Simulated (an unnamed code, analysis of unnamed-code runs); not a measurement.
# Charge state 0 of C_P in BP (F-43m), part 2 of 2

Wanted: the geometry of C_P at charge 0 in BP (F-43m), and the states that it brings. We take a cell of 64 host atoms with 1 P taken out and 1 C put in.

unnamed code; plane-wave PAW DFT, r2SCAN; relaxation and single points of a defect supercell.

So far: The structure; Geometry, r2SCAN.

## 3. Single point on the relaxed structure

Level of this step: plane-wave PAW DFT, r2SCAN; single point of a neutral defect supercell on the structure relaxed with r2SCAN (unnamed code).

The relaxed structure is kept and the sampling changed to a 2×2×2 shifted mesh. This run also reports how far each state near the gap is spread, and the spin density at the nuclei.

The sampling is now a 2×2×2 shifted mesh.

q0_M1.point/input.yaml reads:

```yaml
crystal:
  checkpoint: "../q0_M1.relax_smeared.run"
  host: checkpoint
basis:
  ecutwfc: 500
  xc_grid: 2
hamiltonian:
  xc: r2scan
kpoints:
  mp_grid: { grid: [2, 2, 2], shift: [0.5, 0.5, 0.5] }
magnetization:
  spin_polarized: true
  initial_magnetization: 1
  spin_locking: { lock_magnetization: hard }
scf:
  occupations: { method: fermi_dirac, width: 0.01 }
  max_iter: 60
output:
  forces: true
  eigenvalues: true
  charged_corrections:
    epsilon: 9.3
    static_epsilon: 9.45
    defect_position: [0.375, 0.375, 0.375]
  eigenstates: { localisation: true }
  populations: true
  efg: {}
  band_densities: [{ bands: [v1, v1] }, { bands: [c1, c1] }]
  write_density: true
  write_potential: true
  volumetric_format: npy
  elf: true
checkpoint:
  read: "../q0_M1.relax_smeared.run"
  write: "../q0_M1.point.run"
  compress: false
  write_wavefunctions: false
  write_every: 100000
```

Started as:

```bash
dft run input.yaml --threads 4 --pin off --max-ram 7536MiB --backend cpu --events-out ev --progress --plain --runs-dir out
```

Numbers of over 12 decimals in the logs are rounded to 6 here.

The program printed:

```text
[...]
Warning: the atoms were moved onto the symmetric positions of the space group found under crystal.symmetry.tolerance 1.0e-5 (fractional; [...]
[...]
Warning: checkpoint.read: the run can stay near the saved state's solution: 54 site(s) moved relative to the saved geometry (max |Δs| = 6.088e-6 fractional); [...]
crystal.checkpoint: the structure is that of <dir>, a `relax` run, at its step 8: its result, under r2scan at a charge of 0 e; 64 atoms read, 0 with a starting moment; crystal.structure_sha256 for this input is
[...]
Crystal: 64 atoms, lattice volume = 746.836 Å³
Basis set: ecut = 500 eV, 18949 PW (Γ), exchange–correlation on 144×144×144 points (8 copies of the dense FFT grid, shifted against one another)
Bands: 192, of which v1, the nominal top of the filled ones, is band 128 counted from 1 (127 counted from 0)
Symmetry: 6 space group operations
[...]
k-points: 2 of 8 (time reversal used)
[...]
Starting moments: Σ|m| = 1 μB on 64 of 64 sites; this step starts from the density that it was given
[...]
SCF iter  11: F=-28823.565809 eV  HF=-28823.565809 eV  |F-HF|=2.06e-9  |Δ(HF+E_count)|=   3.39e-9  Δρ=4.20e-7 (↑4.02e-7 ↓4.20e-7)  dr2=2.97e-9  dr2_τ=3.65e-10  dr2_m=4.97e-11  M=1.000 μB ∫|m|=1.031 μB  ethr=3.34e-12  ⟨swp⟩=7.2  Hψ=3529  notcnv=0
SCF 1 converged in 11 iterations: F = -28823.565809 eV  dr2 = 2.97e-9
[...]
this state was not tested for a lower state beside it, because the mixer in use, unlike msr1, does not test its closes by its own steps (another_mixer; see scf.mixing.algorithm and scf.lower_state_search)
SCF converged after 11 iterations
Magnetization: 1.0000 μB (128.0000 up, 127.0000 down)
Absolute magnetization: 1.0312 μB (∫|ρ↑−ρ↓|, with the PAW one-centre terms)
[...]
Per-site moments (μB) at R_I (Å): [(0.00944658, 0.808543), (0.011316, 0.806973), (0.010427, 0.806825), [... 61 left out ...]
Free energy (F): -28823.565809 eV
[...]
Internal energy: -28823.559997 eV  (E = F + TS)
E sigma→0 (E₀):  -28823.562903 eV
Entropy (-TS):   -0.005812 eV (-0.091 meV/atom)
Fermi energy:    8.729788 (↑ 9.892625, ↓ 8.677932) eV
[...]
--- Forces (eV/Å), atoms counted from 1 ---
  atom   1  B      0.08568163     0.08568163     0.06949739
  atom   2  B      0.08698803     0.09571900     0.06957963
  [... 2 atoms left out ...]
  atom   5  P     -0.09032953    -0.04341247    -0.07444076
  atom   6  P     -0.08346017    -0.08346017    -0.12398382
  [... 1 atom left out ...]
  atom   8  C     -0.15423464    -0.15423464    -0.15423464
  [... 3 atoms left out ...]
  atom  12  B      0.09795784     0.08029545     0.08029545
  [... 1 atom left out ...]
  atom  14  P     -0.09032953    -0.07444076    -0.04341247
  [... 4 atoms left out ...]
  atom  19  B      0.12790111     0.12790111     0.12790111
  [... 1 atom left out ...]
  atom  21  P     -0.08346017    -0.12398382    -0.08346017
  [... 1 atom left out ...]
  atom  23  P     -0.12398382    -0.08346017    -0.08346017
  [... 10 atoms left out ...]
  atom  34  B      0.08029545     0.09795784     0.08029545
  [... 22 atoms left out ...]
  atom  57  B      0.08029545     0.08029545     0.09795784
  [... 7 atoms left out ...]
  max |Σ_I F_I| component: 1.18e-3 eV/Å
--- PAW observables at the nuclei: V_zz in 10²¹ V/m², potentials from the cell's mean, atoms counted from 1 ---
  [... 8 lines on atoms farther from the defect left out ...]
  atom   5  P  V_zz =    -1.148038   η = 0.6437   by run symmetry: allowed
            electrostatic potential = -1495.044604 V   contact ρ = 15991.103602 e/Å³   contact ρ_s (e/Å³): all electrons +0.002804, valence -0.007813
  atom   6  P  V_zz =    +1.320894   η = 0.7177   by run symmetry: allowed
[...]
atom   8  C  V_zz =    +0.509593   η = 0.0000   by run symmetry: allowed
[...]
atom  12  B  V_zz =    -0.791059   η = 0.2289   by run symmetry: allowed
[...]
atom  14  P  V_zz =    -1.148038   η = 0.6437   by run symmetry: allowed
[...]
atom  19  B  V_zz =    -0.455386   η = 0.0000   by run symmetry: allowed
[...]
atom  21  P  V_zz =    +1.320894   η = 0.7177   by run symmetry: allowed
[...]
atom  23  P  V_zz =    +1.320894   η = 0.7177   by run symmetry: allowed
[...]
atom  34  B  V_zz =    -0.791059   η = 0.2289   by run symmetry: allowed
[...]
atom  57  B  V_zz =    -0.791059   η = 0.2289   by run symmetry: allowed
[...]
--- Band table (eV) ---
[...]
[... further k-points left out ...]
--- Löwdin populations: 64 sites ---
  site symbol       q [e]    m [muB]
     0      B      3.6823     0.0158
     1      B      3.6794     0.0187
  [... 2 atoms left out ...]
     4      P      4.2810     0.0120
     5      P      4.2766     0.0105
  [... 1 atom left out ...]
     7      C      4.2929     0.0336
  [... 3 atoms left out ...]
    11      B      3.4080     0.0191
  [... 1 atom left out ...]
    13      P      4.2810     0.0120
  [... 4 atoms left out ...]
    18      B      3.4247     0.0246
  [... 1 atom left out ...]
    20      P      4.2766     0.0105
  [... 1 atom left out ...]
    22      P      4.2766     0.0105
  [... 10 atoms left out ...]
    33      B      3.4080     0.0191
  [... 22 atoms left out ...]
    56      B      3.4080     0.0191
  [... 7 atoms left out ...]
  spilling = 0.008097 (of n_electrons = 255.000000)
--- Band densities, each state counted as filled ---
  window                                       electrons  max residual (eV)  cut levels
  bands: [v1, v1]                    1.000000 + 1.000000             8.7e-5           2
  bands: [c1, c1]                    1.000000 + 1.000000             1.1e-4           0
```

Elapsed: 89 s, on 4 threads of Arm Neoverse V2, shared host; peak memory 3.8 GiB.

Under r2SCAN at a 2×2×2 shifted mesh the largest force component on this structure is 0.15 eV/Å, so it isn't at rest in these settings.

States next to the filling edge at the first k-point, on the run's own zero (eigenstates.tsv). The participation number counts the atoms that a state is spread over, of 64; bands count from 0.

| spin | band | energy (eV) | occupation | participation | largest share on | share |
| --- | --- | --- | --- | --- | --- | --- |
| down | 121 | 7.574 | 1.00 | 59.7 | P6 | 0.03 |
| down | 122 | 7.612 | 1.00 | 39.4 | C8 | 0.07 |
| down | 123 | 7.927 | 1.00 | 61.2 | B19 | 0.02 |
| down | 124 | 8.022 | 1.00 | 56.3 | P14 | 0.03 |
| down | 125 | 8.053 | 1.00 | 51.5 | C8 | 0.04 |
| down | 126 | 8.657 | 0.89 | 62.8 | C8 | 0.02 |
| down | 127 | 8.852 | 0.00 | 62.1 | C8 | 0.03 |
| down | 128 | 11.033 | 0.00 | 62.6 | P48 | 0.02 |
| down | 129 | 11.067 | 0.00 | 61.1 | B43 | 0.02 |
| down | 130 | 11.071 | 0.00 | 61.4 | B26 | 0.02 |
| down | 131 | 11.518 | 0.00 | 63.0 | P48 | 0.02 |
| up | 122 | 7.576 | 1.00 | 38.0 | C8 | 0.08 |
| up | 123 | 7.905 | 1.00 | 61.3 | B19 | 0.02 |
| up | 124 | 7.970 | 1.00 | 56.4 | P14 | 0.03 |
| up | 125 | 7.993 | 1.00 | 52.2 | C8 | 0.04 |
| up | 126 | 8.635 | 1.00 | 62.8 | C8 | 0.02 |
| up | 127 | 8.782 | 1.00 | 62.4 | C8 | 0.03 |
| up | 128 | 11.014 | 0.00 | 62.7 | P48 | 0.02 |
| up | 129 | 11.054 | 0.00 | 61.2 | B43 | 0.02 |
| up | 130 | 11.058 | 0.00 | 61.4 | P45 | 0.02 |
| up | 131 | 11.495 | 0.00 | 63.0 | P48 | 0.02 |
| up | 132 | 11.528 | 0.00 | 63.1 | P32 | 0.02 |

Löwdin populations of the atoms near the centre, and their excess over far atoms of the same element, which can also hold differences between inequivalent host sites (the log counts sites from 0):

| atom | distance from the centre (Å) | electrons | excess |
| --- | --- | --- | --- |
| C8 | 0.02 | 4.293 | - |
| B12 | 1.71 | 3.408 | -0.267 |
| B57 | 1.72 | 3.408 | -0.267 |
| B34 | 1.72 | 3.408 | -0.267 |
| B19 | 1.74 | 3.425 | -0.250 |
| P21 | 3.15 | 4.277 | 0.030 |
| P6 | 3.15 | 4.277 | 0.030 |
| P23 | 3.15 | 4.277 | 0.030 |

The atoms' spheres hold 0.57 of the 1 μB, none over 0.03 μB.

Contact couplings A = (2/3) μ0 ge μB gN μN ρs / (2S h), for each element's most abundant magnetic isotope:

| atom | isotope | distance from the centre (Å) | contact spin density (e/Å³) | A (MHz) |
| --- | --- | --- | --- | --- |
| P15 | 31P | 3.16 | 0.0202 | 5.4 |
| P37 | 31P | 3.17 | 0.0202 | 5.4 |
| P46 | 31P | 3.16 | 0.0202 | 5.4 |
| B19 | 11B | 1.74 | 0.0136 | 2.9 |
| C8 | 13C | 0.02 | 0.0159 | 2.6 |
| P45 | 31P | 5.55 | 0.00923 | 2.5 |
| P47 | 31P | 5.55 | 0.00923 | 2.5 |
| P62 | 31P | 5.55 | 0.00923 | 2.5 |
| P16 | 31P | 4.53 | -0.00363 | -1.0 |
| P24 | 31P | 4.53 | -0.00363 | -1.0 |

Spin density in the ac plane at fractional y = 0.375, through the centre, with atoms of P and C within 0.45 Å of it.

Values in units of 1e-2 e/Å³, 13 rows by 16 columns, each cell a mean:
```
0.0 0.0 0.0 0.0 0.1 0.1 0.2 0.1 0.0 0.0 0.0 0.0 0.1 0.1 0.2 0.1
0.0 0.0 0.0 0.0 0.1 0.2 0.1 0.2 0.0 0.0 0.0 0.0 0.1 0.2 0.1 0.1
0.0 0.0 0.0 0.0 0.3 0.3 0.1 0.1 0.1 0.0 0.0 0.0 0.2 0.3 0.1 0.1
0.1 0.1 0.1 0.1 0.1 0.1 0.0 0.1 0.1 0.1 0.2 0.1 0.0 0.0 0.0 0.0
0.1 0.1 0.1 0.2 0.0 0.0 0.0 0.0 0.1 0.1 0.1 0.2 0.0 0.0 0.0 0.0
0.3 0.3 0.1 0.2 0.1 0.0 0.0 0.1 0.6 0.7 0.1 0.1 0.0 0.0 0.0 0.0
0.1 0.1 0.0 0.1 0.1 0.1 0.2 0.1 0.2 0.3 0.0 0.1 0.1 0.1 0.1 0.1
0.0 0.0 0.0 0.0 0.1 0.7 1.7 0.6 0.0 0.0 0.0 0.0 0.1 0.1 0.2 0.2
0.0 0.0 0.0 0.0 0.5 1.6 1.0 0.3 0.0 0.0 0.0 0.0 0.2 0.3 0.1 0.1
0.1 0.0 0.1 0.1 0.3 0.4 0.1 0.1 0.1 0.1 0.1 0.0 0.2 0.2 0.1 0.1
0.1 0.1 0.2 0.2 0.1 0.0 0.0 0.1 0.2 0.2 0.2 0.2 0.0 0.0 0.0 0.0
0.1 0.2 0.1 0.1 0.0 0.0 0.0 0.0 0.1 0.2 0.1 0.1 0.0 0.0 0.0 0.0
0.2 0.2 0.1 0.1 0.1 0.0 0.0 0.0 0.2 0.3 0.1 0.1 0.0 0.0 0.0 0.0
```
Columns run along a (9.1 Å), rows up along c (9.1 Å). Atoms in or near the plane, at fractional coordinates: P at (0.13, 0.13), C at (0.38, 0.38), P at (0.13, 0.62), P at (0.38, 0.88), P at (0.62, 0.13), P at (0.88, 0.38), P at (0.62, 0.62), P at (0.88, 0.88).

Valence density in the ac plane at fractional y = 0.375, through the centre, with atoms of P and C within 0.45 Å of it. It is the smooth field of the valence electrons, not physical close to the nuclei.

Ten even steps from '_' (0.0 e/Å³) to '@' (1.6 e/Å³), each cell a mean:
```
..__________..::------::....________....::------::
..__________..----::----::__________..::----------
..__________..--::__..--::____________::--..__----
..__________..----..::--::____________::--::..----
..__________..::--------..__________..::--------::
................::::::....................::::::..
..::::--::::....________..::::----::....________..
..----------..__________..::--------::____________
..--::__::--..__________..----__..--::____________
..--::..::--::__________..----..::--::____________
..------==--..__________..::==------::..__________
....::::::::................::::::::..............
..________....::------::....________....::------::
..__________..--**%%##==..__________..::----------
..__________..==%%@@@@++::____________::--..__----
..__________..--##@@%%++::____________::--::..----
..__________..::==++==--..__________..::--------::
..........................................::::::..
..::------::....________..::------::....________..
..----::----::__________..--==::----::..__________
::--::__::--..__________..----__..--::____________
..----..----..__________..----..::--::____________
..::--------..__________..::--------::..__________
......::::....................::..................
```
Columns run along a (9.1 Å), rows up along c (9.1 Å). Atoms in or near the plane, at fractional coordinates: P at (0.13, 0.13), C at (0.38, 0.38), P at (0.13, 0.62), P at (0.38, 0.88), P at (0.62, 0.13), P at (0.88, 0.38), P at (0.62, 0.62), P at (0.88, 0.88).

ELF in the ac plane at fractional y = 0.375, through the centre, with atoms of P and C within 0.45 Å of it. It is the smooth field of the valence electrons, not physical close to the nuclei.

Values, 13 rows by 16 columns, each cell a mean:
```
0.41 0.17 0.16 0.29 0.66 0.68 0.58 0.74 0.40 0.18 0.16 0.29 0.67 0.68 0.58 0.75
0.38 0.04 0.02 0.21 0.65 0.27 0.08 0.64 0.38 0.04 0.02 0.21 0.65 0.27 0.08 0.64
0.41 0.19 0.18 0.30 0.64 0.68 0.60 0.74 0.41 0.20 0.18 0.30 0.65 0.69 0.61 0.75
0.57 0.67 0.64 0.67 0.43 0.31 0.31 0.37 0.61 0.68 0.64 0.65 0.42 0.32 0.31 0.37
0.65 0.36 0.13 0.64 0.41 0.05 0.03 0.22 0.69 0.29 0.16 0.65 0.35 0.05 0.03 0.18
0.66 0.58 0.44 0.78 0.49 0.12 0.08 0.29 0.75 0.58 0.45 0.73 0.39 0.12 0.10 0.24
0.46 0.47 0.52 0.56 0.50 0.54 0.54 0.53 0.52 0.54 0.48 0.47 0.54 0.62 0.60 0.60
0.38 0.07 0.06 0.19 0.61 0.63 0.47 0.72 0.31 0.07 0.05 0.22 0.67 0.44 0.26 0.70
0.38 0.07 0.06 0.18 0.59 0.64 0.51 0.72 0.31 0.08 0.05 0.22 0.66 0.46 0.29 0.71
0.48 0.49 0.53 0.58 0.49 0.51 0.52 0.51 0.54 0.57 0.50 0.48 0.53 0.60 0.59 0.58
0.67 0.57 0.41 0.77 0.49 0.11 0.08 0.30 0.77 0.56 0.42 0.72 0.38 0.11 0.09 0.24
0.64 0.37 0.16 0.64 0.41 0.06 0.03 0.22 0.68 0.31 0.19 0.65 0.35 0.05 0.03 0.18
0.56 0.66 0.65 0.67 0.43 0.33 0.32 0.37 0.59 0.68 0.64 0.64 0.42 0.34 0.33 0.37
```
Columns run along a (9.1 Å), rows up along c (9.1 Å). Atoms in or near the plane, at fractional coordinates: P at (0.13, 0.13), C at (0.38, 0.38), P at (0.13, 0.62), P at (0.38, 0.88), P at (0.62, 0.13), P at (0.88, 0.38), P at (0.62, 0.62), P at (0.88, 0.88).

From the caveats of place-levels on the r2SCAN run of this state at a 2×2×2 shifted mesh, each cut to its opening words:

- charge 0 (1 μB): a band-filling correction moves a carrier to the host's band edge, which changes its energy by -0.058 eV
- charge 0 (1 μB): its sublattices stand up to 0.0063 Å off the host's, which by the two runs' forces adds about +0.03 eV to its energy against the host's, and moves the band [...]
- charge 0 (1 μB): its moments are held at its close (magnetization.spin_locking), by a field of 0.052 eV a Bohr magneton, and its energy and levels are of the state that this [...]
- charge 0 (1 μB): flagged: stability check not made

## 4. Outcome

```yaml
charge: 0
total_moment: 1.00 μB, locked in the input
energy_gained_in_the_first_finished_relaxation_of_this_state_as_set_up: 3.03 eV, from the randomly displaced start
largest_displacement_from_the_ideal_sites: 0.25 Å
neighbours_of_c8: B 1.71, B 1.71, B 1.71, B 1.76, P 3.15, P 3.15, P 3.15, P 3.16, P 3.16, P 3.16, P 3.16, P 3.16, P 3.16, P 3.17 Å
move_of_c8_off_its_site: 0.02 Å
states_at_the_filling_edge: filled in part
```

What this shows: At charge 0 the cell relaxes by 3.03 eV from its start (a figure that depends in part on that start) in its first finished relaxation; after the last one (r2SCAN) atoms stand up to 0.25 Å from the ideal sites. place-levels (r2SCAN) holds charge 0 at 1 μB, and puts (0/−1) at -0.08 eV (with band filling) above the valence top, with a gap of 1.41 eV. The energy fell by 3.028 eV from the randomly displaced start; against the sites as typed, B34 ends farthest off, by 0.25 Å, once the mean shift is taken out. Under r2SCAN at a 2×2×2 shifted mesh, some levels at the filling edge are filled in part, under a smearing of 0.01 eV. Under r2SCAN at a 2×2×2 shifted mesh, the place-levels run that reads this state adds a band-filling term of -0.06 eV, which it does where it finds carriers beyond a band edge of the host. Under r2SCAN the spin or a carrier reads as spread out; as far as it is, those hyperfine couplings shrink as the cell grows and aren't those of a centre alone. Limits: r2SCAN makes the gap too small and tends to spread out bound carriers; force components of up to 0.15 eV/Å remain in a run at the final settings.

[Logs are printed without paths, hosts, clocks, repeated set-up lines and the standing remarks that a program may print on its own settings, such as how far it seeks lower states.]

[Hosts, paths, dates, database ids (printed as entryN), source tags and the programs' standing remarks are cut or masked in the printed files.]

[A defect's name tells the site on which it was built; relaxed atoms can leave that site.]

[For some hosts the program warned that the k-mesh of the response run may be too coarse for force constants and the static dielectric constant; such warnings are not shown here.]
